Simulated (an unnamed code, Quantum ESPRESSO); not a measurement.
# Optical response of a layer of HfS2 (model structure), part 4 of 4

A sheet has no bulk dielectric constant, so the results for HfS2 (model structure) are given per area. The cell was made here by substitution or stacking, whether or not such a phase is known. The cell is first relaxed with the unnamed code.

Quantum ESPRESSO 7.5; DFT, PBE, plane waves with norm-conserving potentials (PseudoDojo), scalar-relativistic, independent-particle optical response without local fields and without the non-local commutator.

So far. Step 3 (Ground state): There is a gap, 1.37 eV on this mesh (points off the mesh can give less), so no carriers' term is needed.

### 6. Dielectric function

With the density converged, the vertical transitions are summed over the zone.

This step: DFT, PBE, plane waves with norm-conserving potentials (PseudoDojo), scalar-relativistic, independent-particle optical response without local fields and without the non-local commutator (Quantum ESPRESSO 7.5).

File epsilon.in:

```
&inputpp
  prefix = 'x'
  outdir = './tmp'
  calculation = 'eps'
/
&energy_grid
  smeartype = 'gauss'
  intersmear = 0.2
  wmin = 0.0
  wmax = 15
  nw = 500
/
```

The run is started by

```bash
mpirun -n 4 epsilon.x -nk 4 -in epsilon.in
```

The program printed:

```text
[banner, memory and clock lines left out]

     Broadcasting variables...

     IMPORTANT: XC functional enforced from input :
     Exchange-correlation= PBE
                           (   1   4   3   4   0   0   0)
     Any further DFT definition will be discarded

     G-vector sticks info

     Fermi energy [eV] is: -2.24243
     The system is a dielectric...
     metallic system: redefining wmin =     0.000000

     Performing eps calculation...

     xx,yy,zz plasmon frequences [eV] are:     9.783921789    9.783921812    9.742428302
```

Read-outs, printed or worked out from the files:

| Property | Result |
| --- | --- |
| static polarisability along x | 4.900 Å |
| strongest absorbance peak | 6.111 eV |
| peak absorbance | 17.31 % |

The absorbance of the free sheet, E ∥ x or y has structure finer than the step of the table below, so its rows give means over 0.5 eV, whole bins alone (the curve runs from 0 to 15 eV). Peaks (eV: height): 2.77: 16.7, 3.40: 8.01, 5.35: 16.0, 6.10: 17.3, 9.77: 12.6, 13.23: 10.4.

Values under the direct gap are tails of Lorentzian lines. Absorbance of the free sheet, E ∥ x or y against photon energy; means over each step:

```csv
photon energy (eV),"absorbance of the free sheet, E ∥ x or y (%)"
0.5,0.0167
1.0,0.0804
1.5,0.308
2.0,2.56
2.5,13.7
3.0,9.78
3.5,5.80
4.0,4.10
4.5,5.69
5.0,7.52
5.5,15.2
6.0,15.3
6.5,15.2
7.0,14.4
7.5,11.6
8.0,10.7
8.5,10.4
9.0,11.2
9.5,10.5
10.0,11.3
10.5,9.05
11.0,7.75
11.5,7.54
12.0,8.73
12.5,8.75
13.0,9.19
13.5,9.22
14.0,8.10
14.5,6.79
```

The Im polarisability per area, E ∥ x or y has structure finer than the step of the table below, so its rows give means over 0.5 eV, whole bins alone (the curve runs from 0 to 15 eV). Peaks (eV: height): 2.56: 11.9, 5.35: 5.66.

Values under the direct gap are tails of Lorentzian lines. Table of Im polarisability per area, E ∥ x or y by photon energy; means over each step:

```
photon energy (eV)  Im polarisability per area, E ∥ x or y (Å)
               0.5                                      0.0478
               1.0                                       0.122
               1.5                                       0.315
               2.0                                        2.01
               2.5                                        10.0
               3.0                                        5.98
               3.5                                        2.81
               4.0                                        1.68
               4.5                                        2.10
               5.0                                        2.57
               5.5                                        5.17
               6.0                                        4.77
               6.5                                        4.38
               7.0                                        3.80
               7.5                                        2.78
               8.0                                        2.37
               8.5                                        2.14
               9.0                                        2.21
               9.5                                        1.95
              10.0                                        2.01
              10.5                                        1.50
              11.0                                        1.20
              11.5                                        1.12
              12.0                                        1.25
              12.5                                        1.21
              13.0                                        1.23
              13.5                                        1.19
              14.0                                       0.993
              14.5                                       0.793
```

Re polarisability per area, E ∥ x or y against photon energy:

```
photon energy (eV)  Re polarisability per area, E ∥ x or y (Å)
               0.0                                        4.90
               0.5                                        5.01
               1.0                                        5.40
               1.5                                        6.34
               2.0                                        9.18
               2.5                                        7.23
               3.0                                       -2.59
               3.5                                      -0.873
               4.0                                        1.62
               4.5                                        2.69
               5.0                                        3.71
               5.5                                        1.80
               6.0                                        1.68
               6.5                                      -0.530
               7.0                                      -0.812
               7.5                                       -1.34
               8.0                                      -0.940
               8.5                                      -0.566
               9.0                                      -0.952
               9.5                                      -0.772
              10.0                                       -1.16
              10.5                                       -1.33
              11.0                                       -1.04
              11.5                                      -0.751
              12.0                                      -0.736
              12.5                                      -0.906
              13.0                                      -0.738
              13.5                                       -1.01
              14.0                                       -1.07
              14.5                                       -1.11
              15.0                                      -0.974
```

### 7. What came out

```yaml
static_polarisability_along_x: 4.90 Å
strongest_absorbance_peak: 6.11 eV
peak_absorbance: 17.3 %
```

At this level (PBE, independent particles) the HfS2 sheet has a static in-plane polarisability of 4.90 Å and absorbs 6.8 % of green light at normal incidence. In the base run the highest peak of the absorbance is 17.3 % of normally incident light, at 6.11 eV (E ∥ x, up to 15 eV). Excitons and phonon-assisted transitions are missing, and so are local fields; PBE gaps are as a rule too small, which pulls the onset down and the polarisability up. Spin-orbit coupling is left out although heavy atoms are present. epsilon.x leaves out the commutator of the non-local potential, so its intensities are off, as a rule too high. The sum runs over mesh points, so small or evenly spaced maxima can still be ripples of the mesh. In the base run the cell is 18.8 Å high, and the in-plane polarisability is (ε − 1) times that height over 4π; a run in another cell uses its own height.

[Machine, clock, banner and «Message from routine» lines are left out of the logs.]

[Logs are printed without paths, hosts, clocks, repeated set-up lines and the standing remarks that a program may print on its own settings, such as how far it seeks lower states.]

[Hosts, paths, dates, database ids (printed as entryN), source tags and the programs' standing remarks are cut or masked in the printed files.]
